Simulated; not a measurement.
# EuFe2As2: parallel and opposed starts, part 2 of 2

Aim: find out whether EuFe2As2 carries moments, and which collinear order costs least.

Plane-wave spin-polarised DFT; first run at PBE with U = 6 eV on Eu f; each input names its own settings.

So far, largest site moment (μB): step 2 (order 1, typed as ferro +++) 6.94; step 3 (run 2 (antiferro q=(0,1/2,0) +−+−+−)) 6.92; step 4 (start 3: antiferro q=(0,1/2,0) +−−++−) 6.91; step 5 (start 4: antiferro q=(1/2,1/2,1/2) +−+−−+) 6.94.

In doubt: couplings from runs with rigid moments are approximate, which bears on exchange couplings and what follows from them.

### 6. Start 5: antiferro q=(0,1/2,0) +−+−−+

Level of this step: PBE with U = 6 eV on Eu f; plane-wave spin-polarised DFT, collinear, PAW, self-consistent single point; PAW set soft_1.

The cell is doubled to 10 atoms to hold this order.

input.yaml reads:

```yaml
crystal:
  lattice:
    - [-1.9531, 1.9531, 6.06235]
    - [3.9062, -3.9062, 12.1247]
    - [1.9531, 1.9531, -6.06235]
  atoms:
    - { symbol: Eu, position: [0.0, 0.0, 0.0], spin: 7.0 }
    - { symbol: Eu, position: [0.0, 0.5, 0.0], spin: -7.0 }
    - { symbol: Fe, position: [0.25, 0.375, 0.5], spin: 2.8 }
    - { symbol: Fe, position: [0.25, 0.875, 0.5], spin: -2.8 }
    - { symbol: Fe, position: [0.75, 0.125, 0.5], spin: -2.8 }
    - { symbol: Fe, position: [0.75, 0.625, 0.5], spin: 2.8 }
    - { symbol: As, position: [0.3625, 0.18125, 0.0] }
    - { symbol: As, position: [0.3625, 0.68125, 0.0] }
    - { symbol: As, position: [0.6375, 0.31875, 0.0] }
    - { symbol: As, position: [0.6375, 0.81875, 0.0] }
magnetization:
  spin_polarized: true
kpoints:
  mp_grid: { grid: [12, 6, 12] }
hamiltonian:
  xc: pbe
  hubbard:
    sites: [{ species: Eu, l: f, u_eff: 6.0 }]
    projectors: ortho-atomic
  pseudopotentials: { kind: paw, paw: { folder: soft_1 } }
scf:
  occupations: { method: fermi_dirac, width: 0.05 }
  lower_state_search: "off"
checkpoint:
  write: ground.run
  compress: false
  write_wavefunctions: false
  write_every: 100000
```

On the command line:

```sh
$ dft run input.yaml --threads 4 --pin off --max-ram 8192MiB --backend cpu --events-out ev --progress --plain --runs-dir out
```

Numbers of over 12 decimals in the logs are rounded to 6 here.

The program printed:

```text
[...]
Crystal: 10 atoms, lattice volume = 185.004 Å³
Basis set: ecut = 420 eV, 3645 PW (Γ), FFT grids on a1+a3, a2+2a3, a3
Bands: 110, of which v1, the nominal top of the filled ones, is band 79 counted from 1 (78 counted from 0)
Symmetry: 4 space group operations
[...]
k-points: 242 of 864
[...]
Starting moments: Σ|m| = 25.2 μB on 6 of 10 sites
[...]
Free energy (F): -54885.204738 eV
[...]
Internal energy: -54885.116603 eV  (E = F + TS)
E sigma→0 (E₀):  -54885.160670 eV
Entropy (-TS):   -0.088135 eV (-8.813 meV/atom)
Fermi energy:    13.571785 eV
[...]
Occupation matrices written to <dir>
[key lines of the parts left out:]
SCF converged after 21 iterations
Magnetization: 0.0000 μB (79.0000 up, 79.0000 down)
```

Run time: 1.7 min. Hardware: 4 threads of Intel Xeon Platinum 8488C (Sapphire Rapids), shared host; peak memory 6.3 GiB.

The run ends antiferromagnetic, with moments up to 6.93 μB, 15.7 meV an atom below the first run in free energy.

### 7. Run 6 (antiferro q=(0,0,1/2) +−+−+−)

The cell is doubled to 10 atoms to hold this order.

This run holds the same structure in another cell (b 13.324 → 6.662 Å, c 6.662 → 13.324 Å).

input.yaml, the sections that differ from step 6:

```yaml
crystal:
  lattice:
    - [-1.9531, 1.9531, 6.06235]
    - [1.9531, -1.9531, 6.06235]
    - [3.9062, 3.9062, -12.1247]
  atoms:
    - { symbol: Eu, position: [0.0, 0.0, 0.0], spin: 7.0 }
    - { symbol: Eu, position: [0.0, 0.0, 0.5], spin: -7.0 }
    - { symbol: Fe, position: [0.25, 0.75, 0.25], spin: 2.8 }
    - { symbol: Fe, position: [0.25, 0.75, 0.75], spin: -2.8 }
    - { symbol: Fe, position: [0.75, 0.25, 0.25], spin: 2.8 }
    - { symbol: Fe, position: [0.75, 0.25, 0.75], spin: -2.8 }
    - { symbol: As, position: [0.3625, 0.3625, 0.0] }
    - { symbol: As, position: [0.3625, 0.3625, 0.5] }
    - { symbol: As, position: [0.6375, 0.6375, 0.0] }
    - { symbol: As, position: [0.6375, 0.6375, 0.5] }
kpoints:
  mp_grid: { grid: [12, 12, 6] }
# magnetization, hamiltonian, scf, checkpoint: as in step 6
```

The program printed:

```text
[...]
Crystal: 10 atoms, lattice volume = 185.004 Å³
Basis set: ecut = 420 eV, 3643 PW (Γ), FFT grids on a1+a2+a3, a2, −a1+a2
Bands: 110, of which v1, the nominal top of the filled ones, is band 79 counted from 1 (78 counted from 0)
Symmetry: 4 space group operations
[...]
k-points: 154 of 864 (time reversal used)
[...]
Free energy (F): -54885.454195 eV
[...]
Internal energy: -54885.419193 eV  (E = F + TS)
E sigma→0 (E₀):  -54885.436694 eV
Entropy (-TS):   -0.035002 eV (-3.500 meV/atom)
Fermi energy:    13.503415 eV
[...]
Occupation matrices written to <dir>
[key lines of the parts left out:]
SCF converged after 19 iterations
Magnetization: 0.0000 μB (79.0000 up, 79.0000 down)
```

It took 2 min on 4 threads; peak memory 4.2 GiB; 7.8 min of CPU time.

The run ends antiferromagnetic, with moments up to 6.91 μB, 40.6 meV an atom below the first run in free energy.

### 8. Ranking

Lowest of the starts tried; no proof of the ground state. Ranking, by row:

| typed order | final state | order kept | energy over the lowest (meV an atom) | energy (meV a magnetic atom) | largest moment (μB) | net moment (μB a cell) | atoms |
| --- | --- | --- | --- | --- | --- | --- | --- |
| antiferro q=(0,0,1/2) +-+-+- | antiferromagnetic | yes | 0 | 0 | 6.913 | 0 | 10 |
| antiferro q=(0,1/2,0) +-+-+- | antiferromagnetic | yes | 23.34 | 38.89 | 6.92 | 0 | 10 |
| antiferro q=(0,1/2,0) +-+--+ | antiferromagnetic | yes | 24.95 | 41.58 | 6.932 | 0 | 10 |
| antiferro q=(0,1/2,0) +--++- | antiferromagnetic | yes | 31.46 | 52.44 | 6.909 | 0 | 10 |
| antiferro q=(1/2,1/2,1/2) +-+--+ | antiferromagnetic | yes | 31.86 | 53.11 | 6.939 | 0 | 10 |
| ferro +++ | ferromagnetic | yes | 40.6 | 67.66 | 6.938 | 8.507 | 5 |

### 9. Do the couplings give these energies?

Couplings from a run on the lowest state (rigid moments), the nearest shells, then any above a tenth of the largest J:

| pair | distance (Å) | mean J (meV) | range within the shell (meV) |
| --- | --- | --- | --- |
| Fe–Fe | 2.76 | -9.27 | 26 |
| Eu–Fe | 3.61 | -1.13 | 0.54 |
| Eu–Eu | 3.91 | 0.482 | 0 |
| Fe–Fe | 3.91 | -11.2 | 0 |
| Eu–Fe | 5.32 | 0.421 | 0.36 |
| Eu–Eu | 5.52 | 0.130 | 0.058 |
| Fe–Fe | 5.52 | -1.87 | 2.4 |
| Fe–Fe | 6.06 | -3.50 | 0 |
| Fe–Fe | 6.18 | 1.22 | 2.2 |

With E = −Σ J e·e over ordered pairs, summed pair by pair out to 7.67 Å, the orders cost (meV a magnetic atom):

| typed order | self-consistent | from the couplings |
| --- | --- | --- |
| antiferro q=(0,0,1/2) +-+-+- | 0.0 | 0.0 |
| antiferro q=(0,1/2,0) +-+-+- | 38.9 | 55.2 |
| antiferro q=(0,1/2,0) +-+--+ | 41.6 | 51.8 |
| antiferro q=(0,1/2,0) +--++- | 52.4 | 60.7 |
| antiferro q=(1/2,1/2,1/2) +-+--+ | 53.1 | 84.0 |
| ferro +++ | 67.7 | 118.5 |

### 10. Outcome

```
lowest state found                : antiferromagnetic (typed antiferro q=(0,0,1/2) +−+−+−)
largest site moment in that state : 6.91 μB
net moment a cell in that state   : 0 μB
next state                        : antiferromagnetic, 38.9 meV a magnetic atom higher
```

In words: Of the runs that finished, the antiferromagnetic state from the start «antiferro q=(0,0,1/2) +−+−+−» lies lowest, with moments up to 6.91 μB, 39 meV a magnetic atom below the next, another antiferromagnetic state. A coupling run on the lowest state with moments reads a negative rotation (-82 meV a cell at q = (-0.50, -0.50, 0.00) of its cell, a point of a coarse mesh), so another order, collinear or not, may lie lower; for orders in the ranking the self-consistent energies outweigh this reading. The couplings rank the orders otherwise than the self-consistent runs; why was not tested.

Caveats: Only free energies at a smearing of 0.05 eV are compared; with states at the Fermi level the differences shift at zero width. Only 6 distinct collinear end states were compared; further patterns, canted and longer-period orders are not in the ranking. The cell is a database entry; whether it is the phase that this substance takes at low temperature was not checked, so the results belong to this structure alone. The program's own search for lower states was off in the run that this rests on. The 4f shell is half filled, so it carries no orbital moment to first order.

[Logs and program files are shortened in this print: banners, set-up blocks, solver, clock and traceback lines can be left out without a mark of their own.]

[Logs are printed without paths, hosts, clocks, repeated set-up lines and the standing remarks that a program may print on its own settings, such as how far it seeks lower states.]

[Hosts, paths, dates, database ids (printed as entryN), source tags and the programs' standing remarks are cut or masked in the printed files.]

[Where a cell is said to come from a database of computed structures, the database is the Materials Project.]
